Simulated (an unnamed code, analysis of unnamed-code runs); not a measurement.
# Does V_In go to the (001) surface of InS?

How does the energy of V_In change with depth under the (001) face of InS? Model: a cell of 48 host atoms with 1 In taken out, a symmetric slab with vacuum.

Calculated with the unnamed code; plane-wave PAW DFT, PBEsol and LDA; a slab with vacuum, neutral defects.

## 1. Set-up

The cell holds 47 atoms: 23 In and 24 S. Its edges and angles: a = 11.865 Å, b = 9.414 Å, c = 21.000 Å, α = 90.0°, β = 90.0°, γ = 90.0°. It derives from InS (space group Pnnm), repeated 3×2×1. Vacuum lies along c. Nearest the centre at fractional (0.622, 0.444, 0.720): S23 at 2.68 Å, S21 at 2.89 Å, In11 at 3.21 Å, S36 at 3.43 Å, S28 at 3.84 Å, In17 at 3.86 Å, In19 at 4.15 Å, In32 at 4.18 Å.

Structure file:

```xyz
47
Lattice="11.8648 0.0000 0.0000 0.0000 9.4139 0.0000 0.0000 0.0000 21.0000" Properties=species:S:1:pos:R:3
In    1.9490    2.8211   12.0350
In    1.8991    1.8802    9.2749
In    4.0450   -0.0267   14.0794
In    3.8480    4.3729    6.8251
S     2.0118    1.5738   14.4010
S     1.9393    2.7447    6.5555
S     3.9297    4.3552   12.3340
S     3.8306    0.4284    8.4545
In    2.1665    7.7139   11.6348
In    2.1019    6.2062    9.2978
In    4.4194    5.3482   14.7096
In    2.1116    9.2836    6.4764
S     2.4082    7.2318   14.1241
S     2.1284    6.3317    6.6907
S     4.0759    9.4292   11.6045
S     4.1126    4.6365    9.2671
In    5.9140    2.7874   11.8346
In    5.8057    1.9716    8.9952
In    7.9530    0.1880   14.1176
In    7.9768    4.6757    6.8969
S     5.9389    1.7830   14.3952
S     5.9737    3.0683    6.5471
S     7.8114    4.4049   12.4874
S     7.8420    0.4800    8.6280
In    6.0915    7.8479   11.6363
In    6.0902    6.2777    9.3427
In    8.2840    8.5786    6.4766
S     6.1139    7.6923   14.2432
S     6.4044    6.7531    6.8562
S     8.0587    9.4691   11.6579
S     8.0151    4.5677    9.3721
In    9.8084    2.9367   11.9531
In    9.8479    1.9689    9.1786
In   11.7522    0.2799   14.0377
In   11.9530    4.5186    6.8302
S     9.8501    1.9125   14.4041
S     9.9051    2.9461    6.6215
S    11.8537    4.4089   12.4508
S    11.7817    0.3991    8.5210
In   10.0129    7.8071   11.6429
In   10.0341    6.1515    9.3963
In   11.9483    5.5082   14.8881
In   10.9839    9.8131    5.8727
S    10.1360    7.7170   14.2389
S    10.0794    6.4361    6.8170
S    12.0431    9.3433   11.6113
S    12.0112    4.5389    9.3226
```

The cell's shortest repeat is 9.4 Å.

## 2. The clean slab

The slab is cut stoichiometric, symmetric and without a dipole, at the in-plane lattice of the database's bulk structure, and all its atoms relax. Miller indices refer to pymatgen's conventional standard cell, whose axes can be ordered otherwise than in the space-group symbol.

Input file slab/input.yaml:

```yaml
crystal:
  lattice:
    - [3.954932, 0.0, 0.0]
    - [0.0, 4.706971, 0.0]
    - [0.0, 0.0, 21.0]
  atoms:
    - { symbol: In, position: [0.5, 0.6257491, 0.5605307] }
    - { symbol: In, position: [0.5, 0.3742509, 0.4394693] }
    - { symbol: In, position: [1.0, 0.1257491, 0.6930681] }
    - { symbol: In, position: [1.0, 0.8742509, 0.3069319] }
    - { symbol: S, position: [0.5, 0.4612906, 0.674994] }
    - { symbol: S, position: [0.5, 0.5387094, 0.325006] }
    - { symbol: S, position: [1.0, 0.9612906, 0.5786048] }
    - { symbol: S, position: [1.0, 0.0387094, 0.4213952] }
basis:
  ecutwfc: 420
  xc_grid: 2
hamiltonian:
  xc: pbesol
  pseudopotentials: { kind: paw, paw: { folder: soft_1 }, xc_functional: pbe }
kpoints:
  mp_grid: { grid: [3, 2, 1] }
scf:
  occupations: { method: fermi_dirac, width: 0.01 }
  max_iter: 100
relax:
  f_tol: 0.01
  max_steps: 100
  random_displacement: { amplitude: 0.03, seed: 1091 }
output:
  forces: true
  eigenvalues: true
```

The run is started by

```sh
$ dft run input.yaml --threads 32 --pin off --max-ram 84787MiB --backend cuda --events-out ev --progress --plain --runs-dir out --max-vram 78GiB
```

Numbers of over 12 decimals in the logs are rounded to 6 here.

What it wrote:

```text
[...]
Engine: dft, aarch64-unknown-linux-gnu
[...]
Pseudopotential: In, paw, valence charge 13, recommended cutoff 420 eV (normal), soft_1/In.paw
Pseudopotential: S, paw, valence charge 6, recommended cutoff 420 eV (normal), soft_1/S.paw
Functional definition: PBEsol
[...]
Crystal: 8 atoms, lattice volume = 390.931 Å³
Basis set: ecut = 420 eV, 7665 PW (Γ), exchange–correlation on 54×64×288 points (8 copies of the dense FFT grid, shifted against one another)
Bands: 46, of which v1, the nominal top of the filled ones, is band 38 counted from 1 (37 counted from 0)
[...]
k-points: 4 of 6 (time reversal used)
[...]
Functional: x = pbesol(κ = 0.804, μ = 0.123457), c = pbesol(β = 0.046)
SCF iter   1: F=—  HF=-25645.213099 eV  |F-HF|=—  |Δ(HF+E_count)|=         —  Δρ=2.58e-2  dr2=6.03e0  ethr=3.10e-3  ⟨swp⟩=8.8  Hψ=900  notcnv=0
[...]
SCF iter   6: F=-25643.866257 eV  HF=-25643.866257 eV  |F-HF|=9.46e-11  |Δ(HF+E_count)|=   4.15e-9  Δρ=1.12e-6  dr2=6.43e-9  ethr=1.32e-10  ⟨swp⟩=10.8  Hψ=801  notcnv=0
SCF 7 converged in 6 iterations: F = -25643.866257 eV  dr2 = 6.43e-9
relax step   7: F+E_penalty+E_count = -25643.86625697 eV  Δ(F+E_penalty+E_count) = -4.075e-5 eV  max|allowed force component| = 2.238e-3 eV/Å  Δτ_max = 0.0033 Å  (6 SCF iters, accepted)
SCF converged after 6 iterations
Free energy (F): -25643.866257 eV
[...]
Fermi energy:    1.671014 eV
--- Per-component energies (eV) ---
[...]
--- Forces (eV/Å), atoms counted from 1 ---
[...]
--- Band table (eV) ---
[...]
--- Relaxed structure (7 steps of the walk, 7 accepted, 0 SCFs on fresh bases) ---
[...]
```

The job ended after 5 s (1 × NVIDIA GB200 with 32 threads of Arm Neoverse V2, shared host; peak memory 1.1 GiB; 17 s of CPU time).

Step by step:

```csv
step,energy less that of the first step (eV),largest force component (eV/Å)
1,0.0000,0.7995
2,-0.2934,0.3288
3,-0.3255,0.2712
4,-0.3463,0.1772
5,-0.3540,0.0232
6,-0.3542,0.0124
7,-0.3543,0.0022
```

The atoms that moved most (Å, from the sites as typed, ahead of the random displacement, the mean shift of all atoms taken out):

```csv
atom,dx,dy,dz,length
S8,0.000,-0.109,0.268,0.289
S7,0.000,0.108,-0.267,0.288
S6,0.000,-0.207,-0.100,0.230
S5,0.000,0.207,0.101,0.230
In3,0.000,0.017,-0.226,0.226
In4,0.000,-0.016,0.226,0.226
In2,0.000,-0.007,-0.019,0.020
In1,0.000,0.006,0.018,0.019
```

With the common shift taken out, atoms move by up to 0.29 Å from the bulk-cut sites, and by up to 0.27 Å along the normal.

On a dense mesh the slab's energy differs by 14 meV an atom, so the sampling is kept; the layers are compared at one sampling, where most of this error should cancel, which was not tested.

## 3. Does the supercell reconstruct?

The clean supercell is relaxed from displaced atoms, since a reconstruction that only the larger cell allows would otherwise be counted to the defect.

Input file pristine.relax/input.yaml:

```yaml
crystal:
  lattice:
    - [11.864796, 0.0, 0.0]
    - [0.0, 9.413942, 0.0]
    - [0.0, 0.0, 21.0]
  atoms:
    - { symbol: In, position: [0.16740161, 0.31312306, 0.56156011] }
    - { symbol: In, position: [0.1673963, 0.18596186, 0.43872451] }
    - { symbol: In, position: [0.3340828, 0.06423093, 0.68247479] }
    - { symbol: In, position: [0.33406941, 0.43501629, 0.31783506] }
[... 38 atom lines left out ...]
    - { symbol: In, position: [1.00074947, 0.56423093, 0.68247479] }
    - { symbol: In, position: [1.00073608, 0.93501629, 0.31783506] }
    - { symbol: S, position: [0.83407446, 0.75216608, 0.67993952] }
    - { symbol: S, position: [0.83406105, 0.74696198, 0.32038962] }
    - { symbol: S, position: [1.0007355, 0.99172158, 0.56603363] }
    - { symbol: S, position: [1.00072867, 0.5073818, 0.43431967] }
basis:
  ecutwfc: 420
  xc_grid: 2
hamiltonian:
  xc: pbesol
  pseudopotentials: { kind: paw, paw: { folder: soft_1 }, xc_functional: pbe }
kpoints:
  mp_grid: { grid: [1, 1, 1] }
scf:
  occupations: { method: fermi_dirac, width: 0.01 }
  max_iter: 100
output:
  forces: true
relax:
  f_tol: 0.015
  max_steps: 80
  random_displacement: { amplitude: 0.05, seed: 1100 }
```

What it wrote:

```text
[...]
Crystal: 48 atoms, lattice volume = 2345.585 Å³
Basis set: ecut = 420 eV, 45839 PW (Γ), exchange–correlation on 160×128×288 points (8 copies of the dense FFT grid, shifted against one another)
Bands: 276, of which v1, the nominal top of the filled ones, is band 228 counted from 1 (227 counted from 0)
[...]
k-points: 1
[...]
SCF 2 converged in 9 iterations: F = -153863.066294 eV  dr2 = 1.52e-5
[...]
SCF 7 converged in 7 iterations: F = -153865.172579 eV  dr2 = 1.59e-5
[...]
relax step   9: F+E_penalty+E_count = -153865.35388856 eV  Δ(F+E_penalty+E_count) = -2.244e-2 eV  max|allowed force component| = 6.388e-2 eV/Å  Δτ_max = 0.1200 Å  (8 SCF iters, dr2 threshold 1.08e-6 e [...]
[...]
relax step  14: F+E_penalty+E_count = -153865.50965940 eV  Δ(F+E_penalty+E_count) = -4.377e-2 eV  max|allowed force component| = 1.885e-1 eV/Å  Δτ_max = 0.1973 Å  (6 SCF iters, dr2 threshold 1.47e-5 e [...]
[...]
relax step  29: F+E_penalty+E_count = -153866.24343755 eV  Δ(F+E_penalty+E_count) = -1.395e-2 eV  max|allowed force component| = 6.129e-2 eV/Å  Δτ_max = 0.0761 Å  (9 SCF iters, accepted)
[...]
SCF 32 converged in 8 iterations: F = -153866.242047 eV  dr2 = 6.51e-8
[...]
--- Relaxed structure (33 steps of the walk, 30 accepted, 0 SCFs on fresh bases) ---
[...]
```

Run time: 23 s. Hardware: 1 × NVIDIA GB200 with 32 threads; peak memory 1.2 GiB; 77 s of CPU time.

Atoms end at most 1.92 Å from the small cell's positions: the larger cell lets the slab distort, and the defects are built on the new structure.

## 4. The defect, layer by layer

Each layer's defect is relaxed from random displacements, at more than one total moment, because the electrons or holes left behind may pair or not. Layer 1 is shown in full.

Input file layer1_M1.relax/input.yaml:

```yaml
crystal:
  lattice:
    - [11.864796, 0.0, 0.0]
    - [0.0, 9.413942, 0.0]
    - [0.0, 0.0, 21.0]
  atoms:
    - { symbol: In, position: [0.16426941, 0.29967177, 0.57309301] }
    - { symbol: In, position: [0.16005754, 0.19972839, 0.44166292] }
    - { symbol: In, position: [0.34092744, -0.00283349, 0.67044547] }
    - { symbol: In, position: [0.32431985, 0.46450815, 0.32500541] }
    - { symbol: S, position: [0.16956231, 0.16718105, 0.68576225] }
    - { symbol: S, position: [0.16344842, 0.29155719, 0.31216448] }
    - { symbol: S, position: [0.3312044, 0.46263159, 0.58733436] }
    - { symbol: S, position: [0.32285202, 0.04550667, 0.4025963] }
    - { symbol: In, position: [0.18260065, 0.81940916, 0.55404025] }
    - { symbol: In, position: [0.17715344, 0.65925749, 0.44275128] }
    - { symbol: In, position: [0.37247788, 0.56811026, 0.70045651] }
    - { symbol: In, position: [0.17797324, 0.98615363, 0.30840058] }
    - { symbol: S, position: [0.2029706, 0.76819966, 0.6725767] }
    - { symbol: S, position: [0.17938374, 0.67258262, 0.3186026] }
    - { symbol: S, position: [0.34353166, 1.00162217, 0.55259668] }
    - { symbol: S, position: [0.34662564, 0.49251375, 0.44129262] }
    - { symbol: In, position: [0.49844757, 0.29608995, 0.56355308] }
    - { symbol: In, position: [0.48931798, 0.2094294, 0.42834381] }
    - { symbol: In, position: [0.67029914, 0.01997284, 0.67226719] }
    - { symbol: In, position: [0.67230789, 0.49668026, 0.32842458] }
    - { symbol: S, position: [0.5005507, 0.18939753, 0.6854871] }
    - { symbol: S, position: [0.5034816, 0.32592956, 0.31176858] }
    - { symbol: S, position: [0.6583646, 0.46791419, 0.5946378] }
    - { symbol: S, position: [0.66095081, 0.05099, 0.41085926] }
    - { symbol: In, position: [0.51341169, 0.8336425, 0.55410929] }
    - { symbol: In, position: [0.51330393, 0.66684844, 0.44488981] }
    - { symbol: In, position: [0.69819969, 0.91126706, 0.30840802] }
    - { symbol: S, position: [0.51529877, 0.81712164, 0.67824919] }
    - { symbol: S, position: [0.53978307, 0.71735497, 0.32648434] }
    - { symbol: S, position: [0.67920818, 1.00586352, 0.55513728] }
    - { symbol: S, position: [0.67553519, 0.48520383, 0.44629152] }
    - { symbol: In, position: [0.82668205, 0.3119479, 0.56919732] }
    - { symbol: In, position: [0.83000999, 0.20914785, 0.43707776] }
    - { symbol: In, position: [0.99050658, 0.02972758, 0.6684614] }
    - { symbol: In, position: [1.00743751, 0.4799939, 0.32524936] }
    - { symbol: S, position: [0.83019949, 0.20315572, 0.68590947] }
    - { symbol: S, position: [0.83482765, 0.31294753, 0.31530772] }
    - { symbol: S, position: [0.9990649, 0.468338, 0.59289456] }
    - { symbol: S, position: [0.99299248, 0.04239733, 0.40576264] }
    - { symbol: In, position: [0.84391619, 0.82931254, 0.55442226] }
    - { symbol: In, position: [0.8457045, 0.65344826, 0.44744222] }
    - { symbol: In, position: [1.00703695, 0.58510643, 0.70895598] }
    - { symbol: In, position: [0.92575894, 1.04240537, 0.27965004] }
    - { symbol: S, position: [0.85429094, 0.81974315, 0.67804127] }
    - { symbol: S, position: [0.8495192, 0.68367854, 0.32461953] }
    - { symbol: S, position: [1.01503185, 0.99249597, 0.55292121] }
    - { symbol: S, position: [1.01234166, 0.48215004, 0.44393387] }
basis:
  ecutwfc: 420
  xc_grid: 2
hamiltonian:
  xc: pbesol
  pseudopotentials: { kind: paw, paw: { folder: soft_1 }, xc_functional: pbe }
kpoints:
  mp_grid: { grid: [1, 1, 1] }
magnetization:
  spin_polarized: true
  initial_magnetization: 1
  spin_locking: { lock_magnetization: hard }
scf:
  occupations: { method: fermi_dirac, width: 0.01 }
  max_iter: 80
output:
  forces: true
relax:
  f_tol: 0.03
  max_steps: 90
  random_displacement: { amplitude: 0.05, seed: 1092 }
```

What it wrote:

```text
[...]
Crystal: 47 atoms, lattice volume = 2345.585 Å³
Basis set: ecut = 420 eV, 45839 PW (Γ), exchange–correlation on 160×128×288 points (8 copies of the dense FFT grid, shifted against one another)
Bands: 269, of which v1, the nominal top of the filled ones, is band 222 counted from 1 (221 counted from 0)
[...]
k-points: 1
[...]
spin=Collinear: Resta preconditioning applied to the charge; magnetization (m = ρ↑ − ρ↓) channel mixes plain (no charge-response kernel on spin).
[...]
SCF 2 converged in 8 iterations: F = -148339.789988 eV  dr2 = 4.18e-6
[...]
relax step   8: F+E_penalty+E_count = -148340.15118332 eV  Δ(F+E_penalty+E_count) = -3.523e-2 eV  max|allowed force component| = 1.526e-1 eV/Å  Δτ_max = 0.1948 Å  (8 SCF iters, dr2 threshold 6.47e-6 e [...]
[...]
relax step  10: F+E_penalty+E_count = -148340.25918577 eV  Δ(F+E_penalty+E_count) = -5.904e-2 eV  max|allowed force component| = 2.068e-1 eV/Å  Δτ_max = 0.1950 Å  (6 SCF iters, dr2 threshold 3.88e-5 e [...]
[...]
relax step  22: F+E_penalty+E_count = -148340.61671420 eV  Δ(F+E_penalty+E_count) = -2.270e-3 eV  max|allowed force component| = 2.340e-2 eV/Å  Δτ_max = 0.0173 Å  (8 SCF iters, accepted)
[...]
--- Relaxed structure (22 steps of the walk, 20 accepted, 0 SCFs on fresh bases) ---
[...]
```

The job ended after 18 s (1 × NVIDIA GB200 with 32 threads; peak memory 1.4 GiB).

Relaxation path:

```csv
step,energy less that of the first step (eV),largest force component (eV/Å)
1,0.0000,0.7823
2,-0.3514,0.8587
3,-0.4618,0.5061
4,-0.5757,0.2737
5,-0.6382,0.0624
6,-0.6471,0.0551
7,-0.6773,0.0911
8,-0.7126,0.1526
9,-0.7615,0.1969
10,-0.8206,0.2068
11,-0.8759,0.1179
12,-0.9520,0.0910
13,-1.0223,0.0981
14,-0.9913,0.5558
15,-1.0528,0.0614
16,-1.0825,0.0706
17,-1.1123,0.1068
18,-1.1398,0.1297
19,-1.1319,0.2687
20,-1.1714,0.0495
21,-1.1758,0.0463
22,-1.1781,0.0234
```

Relaxation steps 14, 19 were tried and not accepted.

The atoms that moved most (Å, from the sites as typed, ahead of the random displacement, the mean shift of all atoms taken out):

```csv
atom,dx,dy,dz,length
In11,1.578,-0.699,-0.060,1.727
S6,-0.056,0.268,-0.783,0.829
In2,-0.165,-0.118,0.557,0.593
S8,-0.301,0.391,-0.109,0.505
In12,-0.267,0.417,-0.071,0.500
S13,-0.367,0.315,0.033,0.485
In1,0.103,0.211,0.325,0.401
S24,-0.096,0.313,-0.148,0.359
```

Neighbours of the ideal centre at the end:

```csv
atom,distance (Å)
In11,1.532
S23,2.621
S21,2.935
S36,3.692
S28,3.825
In17,3.856
In32,4.111
S7,4.192
```

All relaxations:

| layer | depth (Å) | moment (μB) | outcome | structures computed | largest displacement from the input (Å) | time |
| --- | --- | --- | --- | --- | --- | --- |
| 1 | 0.00 | 1 | converged | 22 | 1.73 | 18 s |
| 1 | 0.00 | 3 | converged | 22 | 2.10 | 16 s |
| 2 | 3.29 | 1 | converged | 28 | 1.71 | 19 s |
| 2 | 3.29 | 3 | converged | 23 | 2.03 | 32 s |

The relaxation ends 25 meV an atom lower than the displaced start, with a largest force component of 0.023 eV/Å.

(Continued in part 2 of 2.)

[Logs are printed without paths, hosts, clocks, repeated set-up lines and the standing remarks that a program may print on its own settings, such as how far it seeks lower states.]

[Hosts, paths, dates, database ids (printed as entryN), source tags and the programs' standing remarks are cut or masked in the printed files.]

[Maps of the electrostatic potential energy from the unnamed code leave out the sawtooth potential of an applied field or a dipole correction, so their vacuum need not be flat.]
